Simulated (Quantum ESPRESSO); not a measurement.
# BN: band edges against volume

How do the gap and the masses of BN follow its volume? The cell was relaxed beforehand at this level; its volume lies 13.3 % over that of the starting entry.

Program: Quantum ESPRESSO 7.5. Level of theory: DFT PBEsol, scalar-relativistic, plane waves, GBRV ultrasoft pseudopotentials. Results are calculated unless marked as measured.

Most raw output is cut from this account.

### 1. Set-up

It takes space group Cm (No. 8, monoclinic). The conventional cell has a = 4.337 Å, b = 2.507 Å, c = 4.062 Å, α = 90.00°, β = 122.14°, γ = 90.00°. Nearest to B lie 3 N at 1.45 Å. N has 3 B at 1.45 Å nearest. Farther neighbours and most contacts between anions are not listed.

### 2. Ground state

The ground state of the cell from which the strained cells are made.

File scf.in:

```
&CONTROL
  calculation = 'scf'
  prefix      = 'x'
  outdir      = './tmp'
  pseudo_dir  = './pseudo'
  tprnfor     = .true.
  tstress     = .true.
/
&SYSTEM
  ibrav       = 0
  nat         = 2
  ntyp        = 2
  ecutwfc     = 45.0
  ecutrho     = 270.0
  occupations = 'fixed'
  nbnd        = 6
/
&ELECTRONS
  conv_thr         = 1.0d-12
  mixing_beta      = 0.7
  electron_maxstep = 100
/
ATOMIC_SPECIES
 B      10.8100  B.upf
 N      14.0070  N.upf
CELL_PARAMETERS angstrom
     2.504700795   -0.003132643   -0.002691664
    -1.247737667    2.171793789    0.002362537
    -0.631577247   -1.082014371    3.439248582
ATOMIC_POSITIONS crystal
 B      0.990817447   0.991210037  -0.006588145
 N      0.657333182   0.324675592   0.993393145
K_POINTS automatic
 8 8 8 0 0 0
```

Launch:

```console
OMP_NUM_THREADS=1 mpirun -n 4 pw.x -nk 4 -in scf.in > scf.out
```

Elapsed: 5.1 s, on 4 MPI ranks of Arm Neoverse V2, shared host; peak memory 0.08 GiB.

A gap read on the k-mesh alone can miss the band edges.

This step gave:

| Item | Value |
| --- | --- |
| free energy | -362.5066 eV |
| energy per atom | -181.2533 eV |
| volume per atom | 9.347 Å³ |
| pressure | 0.1403 GPa |
| gap on the ground-state mesh | 3.622 eV |

At this level the gap is 3.62 eV on the k-mesh of the self-consistent run, which can miss the band edges.

### 3. Cell, V/V0 = 1

Only what the input leaves free is relaxed, among it some of the cell's degrees of freedom.

The unstrained member of the series.

File relax.in:

```
&CONTROL
  calculation   = 'vc-relax'
  prefix        = 'x'
  outdir        = './tmp'
  pseudo_dir    = './pseudo'
  tprnfor       = .true.
  tstress       = .true.
  forc_conv_thr = 1.5d-04
  etot_conv_thr = 1.0d-06
  nstep         = 40
/
&SYSTEM
  ibrav       = 0
  nat         = 2
  ntyp        = 2
  ecutwfc     = 45.0
  ecutrho     = 270.0
  occupations = 'smearing'
  smearing    = 'gaussian'
  degauss     = 0.001
/
&ELECTRONS
  conv_thr         = 1.0d-10
  mixing_beta      = 0.7
  electron_maxstep = 100
/
&IONS
/
&CELL
  press_conv_thr = 0.1
  cell_dofree    = 'shape'
/
ATOMIC_SPECIES
 B      10.8100  B.upf
 N      14.0070  N.upf
CELL_PARAMETERS angstrom
     2.504700795   -0.003132643   -0.002691664
    -1.247737667    2.171793789    0.002362537
    -0.631577247   -1.082014371    3.439248582
ATOMIC_POSITIONS crystal
 B      0.990817447   0.991210037  -0.006588145
 N      0.657333182   0.324675592   0.993393145
K_POINTS automatic
 8 8 8 0 0 0
```

Launch:

```console
OMP_NUM_THREADS=1 mpirun -n 4 pw.x -nk 4 -in relax.in > relax.out
```

It took 16 s on 4 MPI ranks; peak memory 0.08 GiB.

Little changed from the start: no atom moved by 0.005 Å and no cell edge by 0.1 %.

The pressure is 0.41 GPa.

### 4. Band edges, V/V0 = 1

Central differences along 13 directions give the curvature at each extremum. Two step lengths are used, which the caption names.

File bands.in:

```
&CONTROL
  verbosity = 'high'
  calculation   = 'bands'
  prefix        = 'x'
  outdir        = './tmp'
  pseudo_dir    = './pseudo'
/
&SYSTEM
  nbnd = 12
  ibrav       = 0
  nat         = 2
  ntyp        = 2
  ecutwfc     = 45.0
  ecutrho     = 270.0
  occupations = 'smearing'
  smearing    = 'gaussian'
  degauss     = 0.001
/
&ELECTRONS
  diago_full_acc = .true.
  diago_thr_init = 1.0d-9
  conv_thr         = 1.0d-10
  mixing_beta      = 0.7
  electron_maxstep = 100
/
ATOMIC_SPECIES
 B      10.8100  B.upf
 N      14.0070  N.upf
CELL_PARAMETERS angstrom
     2.503744554   -0.003140263   -0.002747744
    -1.247268960    2.170952452    0.002418445
    -0.631406379   -1.081547720    3.441902634
ATOMIC_POSITIONS crystal
 B      0.990814454   0.991207014  -0.006592862
 N      0.657336175   0.324678615   0.993397862
K_POINTS crystal
 212
  -0.500000000 -0.500000000 -0.500000000 1
  -0.484060667 -0.507940361 -0.504019658 1
  -0.500019992 -0.486179287 -0.506885347 1
  -0.500017493 -0.499984604 -0.478088167 1
  -0.488743326 -0.495841963 -0.507711003 1
  -0.488715054 -0.515387403 -0.497973652 1
  -0.488741559 -0.505603796 -0.487348322 1
  -0.488716820 -0.505625570 -0.518336333 1
      [... 204 more points cut here ...]
```

Launch:

```console
OMP_NUM_THREADS=1 mpirun -n 4 pw.x -nk 4 -in bands.in > bands.out
```

Run time: 4.2 s. Hardware: 4 MPI ranks; peak memory 0.08 GiB.

Principal masses from central differences at 0.008 and 0.03 1/Å; none where several bands meet, where no mass tensor could be fitted or where the gap at the point is too small for a parabola; 0.04 and 0.08 1/Å away from Γ, extrapolated to zero step, since the plane-wave count jumps with k; further search points (duplicates, points on the flank of a listed extremum, points without a mass tensor) are left out. Band extrema:

| band | point | k1 | k2 | k3 | valleys in the zone | degeneracy | E - E_VBM (eV) | direct gap there (eV) | m1 (m_e) | m2 (m_e) | m3 (m_e) | DOS mass of one valley (m_e) | conductivity mass (m_e) | non-parabolicity (1/eV) |
| --- | --- | --- | --- | --- | --- | --- | --- | --- | --- | --- | --- | --- | --- | --- |
| conduction | Y_2 | 0.5 | -0.5 | 0.5 | 1 | 1 | 3.593 | 5.207 | 0.221 | 0.814 | 2.54 | 0.769 | 0.488 | - |
| conduction | L_2 | 0 | 0.5 | 0.5 | 2 | 1 | 4.44 | 5.558 | 0.251 | 1.69 | 4.65 | 1.25 | 0.626 | - |
| valence | (-0.64,0.36,0.14) | 0.3571 | 0.3571 | 0.1429 | 2 | 1 | 0 | 4.933 | 0.658 | 0.737 | 2.58 | 1.08 | 0.919 | - |

The gap is 3.593 eV.

### 5. Cell, V/V0 = 0.98

The volume is imposed; shape and ions relax where symmetry leaves them free.

The cell differs from the one that the last finished run ended in (a 2.504 → 2.488 Å, b 2.504 → 2.488 Å, c 3.663 → 3.636 Å).

Edit relax.in of step 3 so:

```diff
@@ -36,5 +36,5 @@
 CELL_PARAMETERS angstrom
-     2.504700795   -0.003132643   -0.002691664
-    -1.247737667    2.171793789    0.002362537
-    -0.631577247   -1.082014371    3.439248582
+     2.487890216   -0.003111618   -0.002673599
+    -1.239363336    2.157217552    0.002346680
+    -0.627338346   -1.074752311    3.416165681
 ATOMIC_POSITIONS crystal
```

Launch:

```console
OMP_NUM_THREADS=1 mpirun -n 4 pw.x -nk 4 -in relax.in > relax.out
```

It took 19 s on 4 MPI ranks; peak memory 0.1 GiB; 77 s of CPU time.

Relaxation path:

| step | energy less that of the first step (eV) | largest force (eV/Å) | volume (Å³) |
| --- | --- | --- | --- |
| 1 | 0.0000 | 0.0006 | 18.32 |
| 2 | -0.0041 | 0.0011 | 18.32 |
| 3 | -0.0047 | 0.0011 | 18.32 |
| 4 | -0.0047 | 0.0010 | 18.32 |
| 5 | -0.0047 | 0.0010 | 18.32 |

| cell as run | before | after | change |
| --- | --- | --- | --- |
| a (Å) | 2.488 | 2.503 | +0.6 % |
| b (Å) | 2.488 | 2.503 | +0.6 % |
| c (Å) | 3.636 | 3.600 | -1.0 % |
| α (°) | 99.76 | 99.91 | +0.2 % |
| β (°) | 99.97 | 100.14 | +0.2 % |
| volume (Å³/atom) | 9.16 | 9.16 | -0.0 % |

Final coordinates:

```xyz
2
Lattice="2.5028 -0.0029 -0.0028 -1.2466 2.1703 0.0024 -0.6314 -1.0813 3.3751" Properties=species:S:1:pos:R:3 pbc="T T T"
B     1.2484    2.1554   -0.0226
N     0.6132   -0.3714    3.3518
```

The pressure is 0.75 GPa.

The cell shrank by 0.0 % in volume.

### 6. Band edges, V/V0 = 0.98

File bands.in:

```
&CONTROL
  verbosity = 'high'
  calculation   = 'bands'
  prefix        = 'x'
  outdir        = './tmp'
  pseudo_dir    = './pseudo'
/
&SYSTEM
  nbnd = 12
  ibrav       = 0
  nat         = 2
  ntyp        = 2
  ecutwfc     = 45.0
  ecutrho     = 270.0
  occupations = 'smearing'
  smearing    = 'gaussian'
  degauss     = 0.001
/
&ELECTRONS
  diago_full_acc = .true.
  diago_thr_init = 1.0d-9
  conv_thr         = 1.0d-10
  mixing_beta      = 0.7
  electron_maxstep = 100
/
ATOMIC_SPECIES
 B      10.8100  B.upf
 N      14.0070  N.upf
CELL_PARAMETERS angstrom
     2.502847417   -0.002920031   -0.002772960
    -1.246631891    2.170301001    0.002448888
    -0.631381151   -1.081273314    3.375117001
ATOMIC_POSITIONS crystal
 B      0.990835991   0.991196878  -0.006586946
 N      0.657314638   0.324688751   0.993391946
K_POINTS crystal
 106
   0.500000000  0.500000000  0.500000000 1
   0.515933622  0.492063695  0.495980503 1
   0.499981411  0.513816565  0.493116400 1
   0.499982347  0.500015590  0.521486662 1
   0.511253627  0.504157972  0.492290346 1
   0.511279917  0.484618398  0.502025226 1
   0.511254289  0.494399209  0.512351151 1
   0.511279255  0.494377161  0.481964422 1
      [... 98 more points cut here ...]
```

Launch:

```console
OMP_NUM_THREADS=1 mpirun -n 4 pw.x -nk 4 -in bands.in > bands.out
```

Wall time 2.5 s (4 MPI ranks); peak memory 0.1 GiB.

Principal masses from central differences at 0.008 and 0.03 1/Å; none where several bands meet, where no mass tensor could be fitted or where the gap at the point is too small for a parabola; 0.04 and 0.08 1/Å away from Γ, extrapolated to zero step, since the plane-wave count jumps with k. Band extrema:

| band | point | k1 | k2 | k3 | valleys in the zone | degeneracy | E - E_VBM (eV) | direct gap there (eV) | m1 (m_e) | m2 (m_e) | m3 (m_e) | DOS mass of one valley (m_e) | conductivity mass (m_e) | non-parabolicity (1/eV) |
| --- | --- | --- | --- | --- | --- | --- | --- | --- | --- | --- | --- | --- | --- | --- |
| conduction | Y_2 | 0.5 | 0.5 | 0.5 | 1 | 1 | 3.49 | 5.194 | 0.218 | 0.787 | 2.46 | 0.75 | 0.479 | - |
| valence | (-0.36,0.64,-0.14) | -0.36 | -0.36 | -0.14 | 2 | 1 | 0 | 4.973 | 0.659 | 0.757 | 2.28 | 1.04 | 0.915 | - |

The gap is 3.490 eV, -103 meV against the first member of the series.

### 7. Cell, V/V0 = 1.02

The cell differs from the one that the last finished run ended in (a 2.503 → 2.521 Å, b 2.503 → 2.521 Å, c 3.600 → 3.685 Å).

Edit relax.in of step 5 so:

```diff
@@ -36,5 +36,5 @@
 CELL_PARAMETERS angstrom
-     2.487890216   -0.003111618   -0.002673599
-    -1.239363336    2.157217552    0.002346680
-    -0.627338346   -1.074752311    3.416165681
+     2.521288700   -0.003153389   -0.002709490
+    -1.256001071    2.186176948    0.002378183
+    -0.635760000   -1.089180238    3.462025726
 ATOMIC_POSITIONS crystal
```

Launch:

```console
OMP_NUM_THREADS=1 mpirun -n 4 pw.x -nk 4 -in relax.in > relax.out
```

It took 19 s on 4 MPI ranks; peak memory 0.1 GiB; 77 s of CPU time.

Relaxation path:

| step | energy less that of the first step (eV) | largest force (eV/Å) | volume (Å³) |
| --- | --- | --- | --- |
| 1 | 0.0000 | 0.0008 | 19.07 |
| 2 | -0.0047 | 0.0009 | 19.07 |
| 3 | -0.0056 | 0.0014 | 19.07 |
| 4 | -0.0056 | 0.0014 | 19.07 |
| 5 | -0.0056 | 0.0014 | 19.07 |

| cell as run | before | after | change |
| --- | --- | --- | --- |
| a (Å) | 2.521 | 2.504 | -0.7 % |
| b (Å) | 2.521 | 2.504 | -0.7 % |
| c (Å) | 3.685 | 3.726 | +1.1 % |
| α (°) | 99.76 | 99.58 | -0.2 % |
| β (°) | 99.97 | 99.79 | -0.2 % |
| volume (Å³/atom) | 9.53 | 9.53 | -0.0 % |

Final coordinates:

```
B N
1.0
     2.50439   -0.00332   -0.00276
    -1.24775    2.17144    0.00243
    -0.63144   -1.08172    3.50919
B N
1 1
Cartesian
  1.2487 2.1562 -0.0235
  0.6139 -0.3718 3.4850
```

The pressure is 0.16 GPa.

The cell shrank by 0.0 % in volume.

### 8. Band edges, V/V0 = 1.02

File bands.in:

```
&CONTROL
  verbosity = 'high'
  calculation   = 'bands'
  prefix        = 'x'
  outdir        = './tmp'
  pseudo_dir    = './pseudo'
/
&SYSTEM
  nbnd = 12
  ibrav       = 0
  nat         = 2
  ntyp        = 2
  ecutwfc     = 45.0
  ecutrho     = 270.0
  occupations = 'smearing'
  smearing    = 'gaussian'
  degauss     = 0.001
/
&ELECTRONS
  diago_full_acc = .true.
  diago_thr_init = 1.0d-9
  conv_thr         = 1.0d-10
  mixing_beta      = 0.7
  electron_maxstep = 100
/
ATOMIC_SPECIES
 B      10.8100  B.upf
 N      14.0070  N.upf
CELL_PARAMETERS angstrom
     2.504390485   -0.003321552   -0.002760326
    -1.247747315    2.171440629    0.002431324
    -0.631436356   -1.081721580    3.509188439
ATOMIC_POSITIONS crystal
 B      0.990800810   0.991225575  -0.006593760
 N      0.657349819   0.324660054   0.993398760
K_POINTS crystal
 106
   0.500000000  0.500000000  0.500000000 1
   0.515943445  0.492056594  0.495980151 1
   0.499978854  0.513823820  0.493113547 1
   0.499982427  0.500015478  0.522340187 1
   0.511258766  0.504158081  0.492288080 1
   0.511288670  0.484608247  0.502026996 1
   0.511261292  0.494394108  0.512954436 1
   0.511286144  0.494372219  0.481360640 1
      [... 98 more points cut here ...]
```

Launch:

```console
OMP_NUM_THREADS=1 mpirun -n 4 pw.x -nk 4 -in bands.in > bands.out
```

Elapsed: 2.5 s, on 4 MPI ranks; peak memory 0.1 GiB; 9.6 s of CPU time.

Principal masses from central differences at 0.008 and 0.03 1/Å; none where several bands meet, where no mass tensor could be fitted or where the gap at the point is too small for a parabola; 0.04 and 0.08 1/Å away from Γ, extrapolated to zero step, since the plane-wave count jumps with k. Band extrema:

| band | point | k1 | k2 | k3 | valleys in the zone | degeneracy | E - E_VBM (eV) | direct gap there (eV) | m1 (m_e) | m2 (m_e) | m3 (m_e) | DOS mass of one valley (m_e) | conductivity mass (m_e) | non-parabolicity (1/eV) |
| --- | --- | --- | --- | --- | --- | --- | --- | --- | --- | --- | --- | --- | --- | --- |
| conduction | Y_2 | 0.5 | 0.5 | 0.5 | 1 | 1 | 3.689 | 5.222 | 0.224 | 0.845 | 2.63 | 0.792 | 0.497 | - |
| valence | (-0.35,0.65,-0.15) | -0.3546 | -0.3546 | -0.1454 | 2 | 1 | 0 | 4.899 | 0.655 | 0.722 | 2.91 | 1.11 | 0.922 | - |

The gap is 3.689 eV, +96 meV against the first member of the series.

### 9. Cell, V/V0 = 1.04

The cell differs from the one that the last finished run ended in (a 2.504 → 2.538 Å, b 2.504 → 2.538 Å, c 3.726 → 3.709 Å).

Edit relax.in of step 7 so:

```diff
@@ -36,5 +36,5 @@
 CELL_PARAMETERS angstrom
-     2.521288700   -0.003153389   -0.002709490
-    -1.256001071    2.186176948    0.002378183
-    -0.635760000   -1.089180238    3.462025726
+     2.537661164   -0.003173867   -0.002727085
+    -1.264157151    2.200373300    0.002393626
+    -0.639888427   -1.096253035    3.484507043
 ATOMIC_POSITIONS crystal
```

Launch:

```console
OMP_NUM_THREADS=1 mpirun -n 4 pw.x -nk 4 -in relax.in > relax.out
```

Wall time 21 s (4 MPI ranks); peak memory 0.1 GiB; 82 s of CPU time.

Relaxation path:

| step | energy less that of the first step (eV) | largest force (eV/Å) | volume (Å³) |
| --- | --- | --- | --- |
| 1 | 0.0000 | 0.0013 | 19.44 |
| 2 | -0.0167 | 0.0015 | 19.44 |
| 3 | -0.0208 | 0.0022 | 19.44 |
| 4 | -0.0208 | 0.0021 | 19.44 |
| 5 | -0.0207 | 0.0021 | 19.44 |

| cell as run | before | after | change |
| --- | --- | --- | --- |
| a (Å) | 2.538 | 2.505 | -1.3 % |
| b (Å) | 2.538 | 2.505 | -1.3 % |
| c (Å) | 3.709 | 3.790 | +2.2 % |
| α (°) | 99.76 | 99.41 | -0.3 % |
| β (°) | 99.97 | 99.63 | -0.3 % |
| γ (°) | 119.95 | 119.97 | +0.0 % |
| volume (Å³/atom) | 9.72 | 9.72 | -0.0 % |

Final coordinates:

```cif
data_structure
_symmetry_space_group_name_H-M 'P 1'
_symmetry_Int_Tables_number 1
_cell_length_a 2.5049
_cell_length_b 2.5049
_cell_length_c 3.7898
_cell_angle_alpha 99.414
_cell_angle_beta 99.628
_cell_angle_gamma 119.965
_cell_volume 19.44
loop_
_atom_site_label
_atom_site_type_symbol
_atom_site_fract_x
_atom_site_fract_y
_atom_site_fract_z
_atom_site_occupancy
B1 B 0.99079 0.99124 0.99341 1
N2 N 0.65736 0.32465 0.99340 1
```

The pressure is -0.02 GPa.

The cell shrank by 0.0 % in volume.

### 10. Band edges, V/V0 = 1.04

File bands.in:

```
&CONTROL
  verbosity = 'high'
  calculation   = 'bands'
  prefix        = 'x'
  outdir        = './tmp'
  pseudo_dir    = './pseudo'
/
&SYSTEM
  nbnd = 12
  ibrav       = 0
  nat         = 2
  ntyp        = 2
  ecutwfc     = 45.0
  ecutrho     = 270.0
  occupations = 'smearing'
  smearing    = 'gaussian'
  degauss     = 0.001
/
&ELECTRONS
  diago_full_acc = .true.
  diago_thr_init = 1.0d-9
  conv_thr         = 1.0d-10
  mixing_beta      = 0.7
  electron_maxstep = 100
/
ATOMIC_SPECIES
 B      10.8100  B.upf
 N      14.0070  N.upf
CELL_PARAMETERS angstrom
     2.504892032   -0.003472568   -0.002754231
    -1.248127662    2.171800826    0.002425598
    -0.631415365   -1.081862586    3.576806642
ATOMIC_POSITIONS crystal
 B      0.990788775   0.991237527  -0.006593662
 N      0.657361854   0.324648102   0.993398662
K_POINTS crystal
 106
   0.500000000  0.500000000  0.500000000 1
   0.515946638  0.492054173  0.495980285 1
   0.499977893  0.513826113  0.493112649 1
   0.499982466  0.500015442  0.522770658 1
   0.511260344  0.504157990  0.492287540 1
   0.511291608  0.484604913  0.502027725 1
   0.511263577  0.494392371  0.513258919 1
   0.511288374  0.494370532  0.481056345 1
      [... 98 more points cut here ...]
```

Launch:

```console
OMP_NUM_THREADS=1 mpirun -n 4 pw.x -nk 4 -in bands.in > bands.out
```

Run time: 2.5 s. Hardware: 4 MPI ranks; peak memory 0.1 GiB.

Principal masses from central differences at 0.008 and 0.03 1/Å; none where several bands meet, where no mass tensor could be fitted or where the gap at the point is too small for a parabola; 0.04 and 0.08 1/Å away from Γ, extrapolated to zero step, since the plane-wave count jumps with k. Band extrema:

| band | point | k1 | k2 | k3 | valleys in the zone | degeneracy | E - E_VBM (eV) | direct gap there (eV) | m1 (m_e) | m2 (m_e) | m3 (m_e) | DOS mass of one valley (m_e) | conductivity mass (m_e) | non-parabolicity (1/eV) |
| --- | --- | --- | --- | --- | --- | --- | --- | --- | --- | --- | --- | --- | --- | --- |
| conduction | Y_2 | 0.5 | 0.5 | 0.5 | 1 | 1 | 3.778 | 5.239 | 0.226 | 0.876 | 2.72 | 0.814 | 0.506 | - |
| valence | (-0.35,0.65,-0.15) | -0.3523 | -0.3523 | -0.1477 | 2 | 1 | 0 | 4.869 | 0.655 | 0.708 | 3.29 | 1.15 | 0.925 | - |

The gap is 3.778 eV, +185 meV against the first member of the series.

### 11. Cell, V/V0 = 0.94

The cell differs from the one that the last finished run ended in (a 2.505 → 2.454 Å, b 2.505 → 2.454 Å, c 3.790 → 3.586 Å, α 99.4 → 99.8°, β 99.6 → 100.0°).

Edit relax.in of step 9 so:

```diff
@@ -36,5 +36,5 @@
 CELL_PARAMETERS angstrom
-     2.537661164   -0.003173867   -0.002727085
-    -1.264157151    2.200373300    0.002393626
-    -0.639888427   -1.096253035    3.484507043
+     2.453570105   -0.003068693   -0.002636717
+    -1.222266486    2.127459027    0.002314308
+    -0.618684298   -1.059926247    3.369040135
 ATOMIC_POSITIONS crystal
```

Launch:

```console
OMP_NUM_THREADS=1 mpirun -n 4 pw.x -nk 4 -in relax.in > relax.out
```

It took 16 s on 4 MPI ranks; peak memory 0.1 GiB; 65 s of CPU time.

The pressure is 1.81 GPa.

### 12. Band edges, V/V0 = 0.94

File bands.in:

```
&CONTROL
  verbosity = 'high'
  calculation   = 'bands'
  prefix        = 'x'
  outdir        = './tmp'
  pseudo_dir    = './pseudo'
/
&SYSTEM
  nbnd = 12
  ibrav       = 0
  nat         = 2
  ntyp        = 2
  ecutwfc     = 45.0
  ecutrho     = 270.0
  occupations = 'smearing'
  smearing    = 'gaussian'
  degauss     = 0.001
/
&ELECTRONS
  diago_full_acc = .true.
  diago_thr_init = 1.0d-9
  conv_thr         = 1.0d-10
  mixing_beta      = 0.7
  electron_maxstep = 100
/
ATOMIC_SPECIES
 B      10.8100  B.upf
 N      14.0070  N.upf
CELL_PARAMETERS angstrom
     2.500197757   -0.002279021   -0.002816883
    -1.244758607    2.168309573    0.002492729
    -0.631194415   -1.080501682    3.243294708
ATOMIC_POSITIONS crystal
 B      0.990867620   0.991162768  -0.006586130
 N      0.657283010   0.324722861   0.993391130
K_POINTS crystal
 106
   0.500000000  0.500000000  0.500000000 1
   0.515916753  0.492075621  0.495981692 1
   0.499985491  0.513803887  0.493121313 1
   0.499982067  0.500015869  0.520647455 1
   0.511244585  0.504157440  0.492294660 1
   0.511265103  0.484635795  0.502022593 1
   0.511242164  0.494407839  0.511758583 1
   0.511267525  0.494385396  0.482558671 1
      [... 98 more points cut here ...]
```

Launch:

```console
OMP_NUM_THREADS=1 mpirun -n 4 pw.x -nk 4 -in bands.in > bands.out
```

The job ended after 2.5 s (4 MPI ranks; peak memory 0.1 GiB).

Principal masses from central differences at 0.008 and 0.03 1/Å; none where several bands meet, where no mass tensor could be fitted or where the gap at the point is too small for a parabola; 0.04 and 0.08 1/Å away from Γ, extrapolated to zero step, since the plane-wave count jumps with k. Band extrema:

| band | point | k1 | k2 | k3 | valleys in the zone | degeneracy | E - E_VBM (eV) | direct gap there (eV) | m1 (m_e) | m2 (m_e) | m3 (m_e) | DOS mass of one valley (m_e) | conductivity mass (m_e) | non-parabolicity (1/eV) |
| --- | --- | --- | --- | --- | --- | --- | --- | --- | --- | --- | --- | --- | --- | --- |
| conduction | Y_2 | 0.5 | 0.5 | 0.5 | 1 | 1 | 3.26 | 5.177 | 0.212 | 0.736 | 2.3 | 0.711 | 0.461 | - |
| valence | (0.63,-0.37,-0.13) | -0.367 | -0.367 | -0.133 | 2 | 1 | 0 | 5.073 | 0.66 | 0.813 | 1.78 | 0.985 | 0.907 | - |

The gap is 3.260 eV, -334 meV against the first member of the series.

(Continued in part 2 of 2.)

[Launcher and loader lines and one remark on files are left out of these logs.]

[Logs are printed without paths, hosts, clocks, repeated set-up lines and the standing remarks that a program may print on its own settings, such as how far it seeks lower states.]

[Hosts, paths, dates, database ids (printed as entryN), source tags and the programs' standing remarks are cut or masked in the printed files.]
